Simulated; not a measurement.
**Second-order optical response of In2SeS (model structure)**

How strongly does In2SeS (model structure) double the frequency of light? The structure is a model built here, which may or may not match a known phase.

Method: DFT, PBE, plane-wave PAW, default files, scalar-relativistic, independent-particle optical response without local fields.

This is a report of a sequence of runs, with most program output left out.

### Step 1. Set-up

The cell holds 4 atoms: 2 In, 1 Se and 1 S. Cell: a = 4.013 Å, b = 4.013 Å, c = 33.950 Å, α = 90.0°, β = 90.0°, γ = 120.0°. All Ga replaced by In in a single layer of Ga2SeS. Vacuum lies along c. The height across the vacuum is the one that the program set for its solve, not the one typed.

### Step 2. Relaxation

The structure was built or cut out here, so it is relaxed before any spectrum is computed.

This step: DFT, PBE, plane-wave PAW, default files, scalar-relativistic, relaxation.

The input, input.yaml:

```yaml
crystal:
  lattice:
    - [4.01329065, 0.0, 0.0]
    - [-2.00664532, 3.47561166, 0.0]
    - [0.0, 0.0, 20.71316188]
  atoms:
    - { symbol: In, position: [0.66666667, 0.33333333, 0.56885741] }
    - { symbol: In, position: [0.66666667, 0.33333333, 0.44030186] }
    - { symbol: Se, position: [0.0, 0.0, 0.37749481] }
    - { symbol: S, position: [0.0, 0.0, 0.62250519] }
  periodic: [true, true, false]
kpoints:
  mp_grid: { grid: [8, 8, 1] }
scf:
  occupations: { method: fermi_dirac, width: 0.05 }
hamiltonian:
  xc: pbe
  pseudopotentials: { kind: paw }
output:
  forces: true
  stress: true
relax:
  f_tol: 0.02
  max_steps: 50
  cell: {}
```

Started as:

```console
dft run input.yaml --threads 4 --pin off --max-ram 8192MiB --backend cpu --events-out ev --progress --plain --runs-dir out
```

Run time: 14 s. Hardware: 4 threads of Intel Xeon 6975P-C (Granite Rapids), shared host; peak memory 0.82 GiB.

With the open boundary the program solves in a cell lengthened to 33.9 Å along the normal; volumes below are of that cell.

Step by step:

```csv
step,energy less that of the first step (eV),largest force component (eV/Å),volume (Å³)
1,0.0000,0.9100,473.55
2,-0.0151,0.5830,471.89
3,-0.0722,0.2023,471.89
4,-0.0767,0.1080,471.17
5,-0.0771,0.0722,471.11
6,-0.0775,0.0051,471.02
7*,-0.0773,0.0051,471.02
```

Relaxation steps marked * repeat the geometry before them on a plane-wave basis chosen anew for their cell, so energy and pressure can jump there.

Forces are held to the 6 operations that the run works with; a distortion that breaks them can't arise in this run.

```csv
cell as run,before,after,change
a (Å),4.013,4.003,-0.3 %
b (Å),4.013,4.003,-0.3 %
```

The atoms that moved most (Å, along periodic axes as changes of fractional coordinates times the final cell, across vacuum about the mean position):

```csv
atom,dx,dy,dz,length
Se3,0.000,0.000,-0.100,0.100
S4,0.000,0.000,0.100,0.100
In1,0.000,0.000,0.082,0.082
In2,0.000,0.000,-0.082,0.082
```

The relaxed structure:

```cif
data_structure
_symmetry_space_group_name_H-M 'P 1'
_symmetry_Int_Tables_number 1
_cell_length_a 4.0025
_cell_length_b 4.0025
_cell_length_c 33.9499
_cell_angle_alpha 90.000
_cell_angle_beta 90.000
_cell_angle_gamma 120.000
_cell_volume 471.02
loop_
_atom_site_label
_atom_site_type_symbol
_atom_site_fract_x
_atom_site_fract_y
_atom_site_fract_z
_atom_site_occupancy
In1 In 0.66667 0.33333 0.34948 1
In2 In 0.66667 0.33333 0.26622 1
Se3 Se 0.00000 0.00000 0.22737 1
S4 S 0.00000 0.00000 0.38274 1
```

The relaxation ends with a largest force component of 0.0051 eV/Å.

### Step 3. Ground state and bands

The self-consistent density comes first; it also tells whether there is a gap, which decides the occupations and the need for a Drude term.

This step: DFT, PBE, plane-wave PAW, default files, scalar-relativistic, ground state.

The input, input.yaml:

```yaml
crystal:
  lattice:
    - [4.0025180062, -2.9e-09, 0.0]
    - [-2.0012590006, 3.4662822739, 0.0]
    - [0.0, 0.0, 33.9498793264]
  atoms:
    - { symbol: In, position: [0.6666666667, 0.3333333333, 0.3494758456] }
    - { symbol: In, position: [0.6666666667, 0.3333333333, 0.2662244151] }
    - { symbol: Se, position: [0.0, 0.0, 0.2273701266] }
    - { symbol: S, position: [0.0, 0.0, 0.3827378343] }
  periodic: [true, true, false]
kpoints:
  mp_grid: { grid: [8, 8, 1] }
  band_path:
    path:
      - [0.0, 0.0, 0.0]
      - [0.5, 0.0, 0.0]
      - [0.33333333, 0.33333333, 0.0]
      - [0.0, 0.0, 0.0]
    npoints: 20
scf:
  occupations: { method: fermi_dirac, width: 0.05 }
  n_extra_bands: 8
hamiltonian:
  xc: pbe
  pseudopotentials: { kind: paw }
output:
  forces: true
  stress: true
  populations: true
  write_bands: true
```

It took 7.2 s on 4 threads; peak memory 1.1 GiB.

Numbers from this step:

| Item | Value |
| --- | --- |
| free energy | -17568.9180 eV |
| Fermi energy | -5.321 eV |
| gap by band count | 1.514 eV |
| electrons | 48 |
| symmetry operations | 6 |
| gap on the path | 1.504 eV |
| least direct gap on the path | 1.590 eV |

There is a gap, 1.50 eV on the path. The cell is left with forces up to 0.01 eV/Å after its relaxation.

### Step 4. Spectrum

The spectrum is a sum over vertical transitions between filled and empty bands at the fixed density, so many empty bands are needed.

This step: DFT, PBE, plane-wave PAW, default files, scalar-relativistic, independent-particle optical response without local fields.

input.yaml, the sections that differ from step 3:

```yaml
kpoints:
  mp_grid: { grid: [8, 8, 1] }
scf:
  occupations: { method: fixed }
output:
  optics:
    e_range: [0, 20]
    de: 0.05
    sigma: 0.1
    nscf_kmesh: { grid: [15, 15, 1] }
    bands: { spectra_wanted_up_to: 20 }
# crystal, hamiltonian: as in step 3
```

It took 84 s on 4 threads; peak memory 2.3 GiB; 5.3 min of CPU time.

This step gave:

```
static polarisability along x                         : 4.665 Å
onset (0.5 % absorbance, or the direct gap if higher) : 1.784 eV
strongest absorbance peak                             : 4.235 eV
peak absorbance                                       : 24.33 %
least direct gap on the mesh                          : 1.590 eV
bands summed                                          : 154
spectra valid up to                                   : 27.69 eV
program's estimate of the k-sum error in Im epsilon   : 0.1 %
electrons in the f-sum                                : 27.06
```

The absorbance of the free sheet, E ∥ x or y has structure finer than the step of the table below, so its rows give means over 1 eV, whole bins alone (the curve runs from 0 to 20 eV). Peaks (eV: height): 4.2: 24.3, 6.0: 19.2.

Table of absorbance of the free sheet, E ∥ x or y by photon energy; means over each step:

photon energy (eV), absorbance of the free sheet, E ∥ x or y (%) and a bar:
```
        1        0.0 
        2        0.8 #
        3        6.4 ##########
        4       19.0 ##############################
        5       16.3 ##########################
        6       15.7 #########################
        7       13.4 #####################
        8        8.8 ##############
        9        7.1 ###########
       10        6.5 ##########
       11        4.4 #######
       12        3.0 #####
       13        2.8 ####
       14        3.1 #####
       15        2.5 ####
       16        2.5 ####
       17        2.4 ####
       18        2.5 ####
       19        3.5 #####
```

### Step 5. Second-order susceptibility

Perturbation theory gives the static χ(2) as a third derivative of the energy, with local fields and without empty bands; it vanishes with a centre of inversion.

This step: DFT, PBE, plane-wave PAW, default files, scalar-relativistic, static second-order response by perturbation theory.

Edit input.yaml of step 4 so:

```diff
@@ -18,8 +18,3 @@
   pseudopotentials: { kind: paw }
-output:
-  optics:
-    e_range: [0, 20]
-    de: 0.05
-    sigma: 0.1
-    nscf_kmesh: { grid: [15, 15, 1] }
-    bands: { spectra_wanted_up_to: 20 }
+dielectric:
+  raman: true
```

Elapsed: 14 min, on 4 threads; peak memory 4.3 GiB.

This step gave:

```
largest chi(2) component at low energy : 74.36 nm pm/V
```

Static second-order susceptibility; symmetry ties some of these components together, cell value times cell height. Chi2, by row:

```csv
component,χ(2) (nm·pm/V)
xxy,-74.36
yyy,74.36
```

### Step 6. Outcome

```
gap on the path                                                      : 1.50 eV
least direct gap on the path                                         : 1.59 eV
static polarisability along x                                        : 4.66 Å
onset (0.5 % absorbance, or the direct gap if higher)                : 1.78 eV
strongest absorbance peak                                            : 4.23 eV
peak absorbance                                                      : 24.3 %
largest chi(2) component at low energy (second-order susceptibility) : 74.4 nm pm/V
```

In words: The largest component at low energy is 74.4 nm pm/V. In the base spectrum excitons and phonon-assisted transitions are missing, and so are local fields; PBE gaps are as a rule too small, which pulls the onset down and the polarisability up. In the base run ε includes the program's bounded estimate of what the bands above those summed add. Spin-orbit coupling is left out although heavy atoms are present. In the base run the cell is 33.9 Å high, and the in-plane polarisability is (ε − 1) times that height over 4π; a run in another cell uses its own height.

[Logs are printed without paths, hosts, clocks, repeated set-up lines and the standing remarks that a program may print on its own settings, such as how far it seeks lower states.]

[Hosts, paths, dates, database ids (printed as entryN), source tags and the programs' standing remarks are cut or masked in the printed files.]
